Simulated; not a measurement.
# Eu2O3: parallel and opposed starts, part 2 of 2

Does Eu2O3 prefer parallel or opposed moments?

Plane-wave spin-polarised DFT; first run at PBEsol; each input names its own settings.

So far, largest site moment (μB): step 2 (run 1 (ferro ++)) 5.98; step 3 (start 2: antiferro +−) 5.95; step 4 (start 3: antiferro q=(0,1/2,0) +−+−) 5.95; step 5 (order 4, typed as antiferro q=(0,0,1/2) +−−+) 5.97.

### 6. Run 5 (antiferro q=(0,1/2,0) +−−+)

Level of this step: PBEsol; plane-wave spin-polarised DFT, collinear, default PAW files, self-consistent single point.

A self-consistent run from these starting moments shows which magnetic state they lead to.

The cell is doubled to 10 atoms to hold this order.

Contents of input.yaml:

```yaml
crystal:
  lattice:
    - [3.7882997899, 0.0, 0.0]
    - [-3.7882997898, 6.5615277104, 0.0]
    - [0.0, 0.0, 5.82083711]
  atoms:
    - { symbol: Eu, position: [0.66666667, 0.166666665, 0.75755591], spin: 7.0 }
    - { symbol: Eu, position: [0.66666667, 0.666666665, 0.75755591], spin: -7.0 }
    - { symbol: Eu, position: [0.33333333, 0.333333335, 0.24244409], spin: -7.0 }
    - { symbol: Eu, position: [0.33333333, 0.833333335, 0.24244409], spin: 7.0 }
    - { symbol: O, position: [0.0, 0.0, 0.0] }
    - { symbol: O, position: [0.0, 0.5, 0.0] }
    - { symbol: O, position: [0.66666667, 0.166666665, 0.34889643] }
    - { symbol: O, position: [0.66666667, 0.666666665, 0.34889643] }
    - { symbol: O, position: [0.33333333, 0.333333335, 0.65110357] }
    - { symbol: O, position: [0.33333333, 0.833333335, 0.65110357] }
magnetization:
  spin_polarized: true
kpoints:
  mp_grid: { grid: [8, 4, 6] }
hamiltonian:
  xc: pbesol
scf:
  occupations: { method: fermi_dirac, width: 0.05 }
  lower_state_search: "off"
checkpoint:
  write: ground.run
  compress: false
  write_wavefunctions: false
  write_every: 100000
```

On the command line:

```bash
> dft run input.yaml --threads 4 --pin off --max-ram 8192MiB --backend cpu --events-out ev --progress --plain --runs-dir out
```

Numbers of over 12 decimals in the logs are rounded to 6 here.

Log:

```text
[...]
Crystal: 10 atoms, lattice volume = 144.689 Å³
Basis set: ecut = 420 eV, 2819 PW (Γ)
Bands: 80, of which v1, the nominal top of the filled ones, is band 52 counted from 1 (51 counted from 0)
Symmetry: 4 space group operations
[...]
k-points: 66 of 192
[...]
Starting moments: Σ|m| = 28 μB on 4 of 10 sites
[...]
Per-site moments (μB) at R_I (Å): [(5.951753, 0.937718), (-5.951753, 0.937718), (-5.951753, 0.937718), (5.951753, 0.937718), (-0.067821, 1.073713), (0.067821, 1.073713), (0.018776, 0.937718), (-0.018776, 0.937718), (-0.018776, 0.937718), (0.018776, 0.937718)]
Free energy (F): -38036.838723 eV
[...]
Internal energy: -38036.662489 eV  (E = F + TS)
E sigma→0 (E₀):  -38036.750606 eV
Entropy (-TS):   -0.176235 eV (-17.623 meV/atom)
Fermi energy:    11.700650 eV
[...]
[key lines of the parts left out:]
SCF converged after 20 iterations
Magnetization: 0.0000 μB (52.0000 up, 52.0000 down)
```

The job ended after 19 s (4 threads of Arm Neoverse V2, shared host; peak memory 1.2 GiB).

The run ends antiferromagnetic, with moments up to 5.95 μB, 35.4 meV an atom above the first run in free energy.

### 7. Start 6: antiferro q=(0,1/2,1/2) +−−+

The cell is doubled to 10 atoms to hold this order.

This run holds the same structure in another cell (c 5.821 → 6.945 Å, α 90.0 → 56.9°, β 90.0 → 105.8°).

input.yaml, the sections that differ from step 6:

```yaml
crystal:
  lattice:
    - [3.7882997899, 0.0, 0.0]
    - [-3.7882997898, 6.5615277104, 0.0]
    - [-1.8941498949, 3.2807638552, 5.82083711]
  atoms:
    - { symbol: Eu, position: [0.66666667, 0.78788871, 0.75755591], spin: 7.0 }
    - { symbol: Eu, position: [0.66666667, 0.28788871, 0.75755591], spin: -7.0 }
    - { symbol: Eu, position: [0.33333333, 0.21211129, 0.24244409], spin: -7.0 }
    - { symbol: Eu, position: [0.33333333, 0.71211129, 0.24244409], spin: 7.0 }
    - { symbol: O, position: [0.0, 0.0, 0.0] }
    - { symbol: O, position: [0.0, 0.5, 0.0] }
    - { symbol: O, position: [0.66666667, 0.99221845, 0.34889643] }
    - { symbol: O, position: [0.66666667, 0.49221845, 0.34889643] }
    - { symbol: O, position: [0.33333333, 0.00778155, 0.65110357] }
    - { symbol: O, position: [0.33333333, 0.50778155, 0.65110357] }
kpoints:
  mp_grid: { grid: [10, 5, 10] }
# magnetization, hamiltonian, scf, checkpoint: as in step 6
```

Log:

```text
[...]
Crystal: 10 atoms, lattice volume = 144.689 Å³
Basis set: ecut = 420 eV, 2847 PW (Γ)
Bands: 80, of which v1, the nominal top of the filled ones, is band 52 counted from 1 (51 counted from 0)
Symmetry: 4 space group operations
[...]
k-points: 141 of 500
[...]
Starting moments: Σ|m| = 28 μB on 4 of 10 sites
[...]
Free energy (F): -38036.809981 eV
[...]
Internal energy: -38036.632329 eV  (E = F + TS)
E sigma→0 (E₀):  -38036.721155 eV
Entropy (-TS):   -0.177651 eV (-17.765 meV/atom)
Fermi energy:    11.689707 eV
[...]
[key lines of the parts left out:]
SCF converged after 20 iterations
Magnetization: 0.0000 μB (52.0000 up, 52.0000 down)
```

The job ended after 39 s (4 threads; peak memory 1.9 GiB; 2.6 min of CPU time).

The run ends antiferromagnetic, with moments up to 5.95 μB, 38.3 meV an atom above the first run in free energy.

### 8. The states side by side

Lowest of the starts tried; no proof of the ground state. Ranking, by row:

| typed order | final state | order kept | energy over the lowest (meV an atom) | energy (meV a magnetic atom) | largest moment (μB) | net moment (μB a cell) | atoms |
| --- | --- | --- | --- | --- | --- | --- | --- |
| ferro ++ | ferromagnetic | yes | 0 | 0 | 5.982 | 12 | 5 |
| antiferro q=(0,0,1/2) +--+ | antiferromagnetic | yes | 10.58 | 26.46 | 5.971 | 0 | 10 |
| antiferro +- | antiferromagnetic | yes | 33.79 | 84.48 | 5.955 | 0 | 5 |
| antiferro q=(0,1/2,0) +-+- | antiferromagnetic | yes | 35.4 | 88.51 | 5.954 | 0 | 10 |
| antiferro q=(0,1/2,0) +--+ | antiferromagnetic | yes | 35.41 | 88.53 | 5.952 | 0 | 10 |
| antiferro q=(0,1/2,1/2) +--+ | antiferromagnetic | yes | 38.28 | 95.71 | 5.95 | 0 | 10 |

### 9. Against a Heisenberg model

Couplings from a run on the lowest state (constrained moments), the nearest shells, then any above a tenth of the largest J:

| pair | distance (Å) | mean J (meV) | range within the shell (meV) |
| --- | --- | --- | --- |
| Eu–Eu | 3.57 | 4.53 | 0 |
| Eu–Eu | 3.71 | 2.67 | 0 |
| Eu–Eu | 3.79 | 4.10 | 0 |
| Eu–Eu | 5.21 | 2.40 | 0 |
| Eu–Eu | 5.30 | 0.259 | 0 |
| Eu–Eu | 5.82 | 0.411 | 0 |
| Eu–Eu | 6.44 | 0.320 | 0 |
| Eu–Eu | 6.52 | 0.104 | 0 |

With E = −Σ J e·e over ordered pairs, summed pair by pair out to 11.83 Å, the orders cost (meV a magnetic atom):

| typed order | self-consistent | from the couplings |
| --- | --- | --- |
| ferro ++ | 0.0 | 0.0 |
| antiferro q=(0,0,1/2) +--+ | 26.5 | 23.7 |
| antiferro +- | 84.5 | 66.4 |
| antiferro q=(0,1/2,0) +-+- | 88.5 | 68.0 |
| antiferro q=(0,1/2,0) +--+ | 88.5 | 68.7 |
| antiferro q=(0,1/2,1/2) +--+ | 95.7 | 73.2 |

### 10. Outcome

```
lowest state found                : ferromagnetic (typed ferro ++)
largest site moment in that state : 5.98 μB
net moment a cell in that state   : 12 μB
next state                        : antiferromagnetic, 26.5 meV a magnetic atom higher
```

**Reading.** Of the runs that finished, the ferromagnetic state from the start «ferro ++» lies lowest, with moments up to 5.98 μB, 26 meV a magnetic atom below the next, an antiferromagnetic state. The moments on Eu change by no more than 1 % between the orders, so they keep their size. The couplings rank the orders as the self-consistent runs do; the largest miss is 22.5 meV, on an order at 95.7 meV.

To bear in mind: The k meshes of the cells are not all equivalent, which blurs small differences. Only free energies at a smearing of 0.05 eV are compared; with states at the Fermi level the differences shift at zero width. Only 6 distinct collinear end states were compared; further patterns, canted and longer-period orders are not in the ranking. The cell is a computed entry of a database, at its computed volume; whether it is the phase that this substance takes at low temperature was not checked, so the results belong to this structure alone. The program's own search for lower states was off in the run that this rests on. Without a U the 4f levels lie too near the Fermi level, which distorts moments, couplings and any orbital moment. Open f shells have many stationary orbital fillings and no spin–orbit coupling acts here, so the state need not be the lowest and spin-only moments miss the orbital part.

[Logs and program files are shortened in this print: banners, set-up blocks, solver, clock and traceback lines can be left out without a mark of their own.]

[Logs are printed without paths, hosts, clocks, repeated set-up lines and the standing remarks that a program may print on its own settings, such as how far it seeks lower states.]

[Hosts, paths, dates, database ids (printed as entryN), source tags and the programs' standing remarks are cut or masked in the printed files.]

[Where a cell is said to come from a database of computed structures, the database is the Materials Project.]
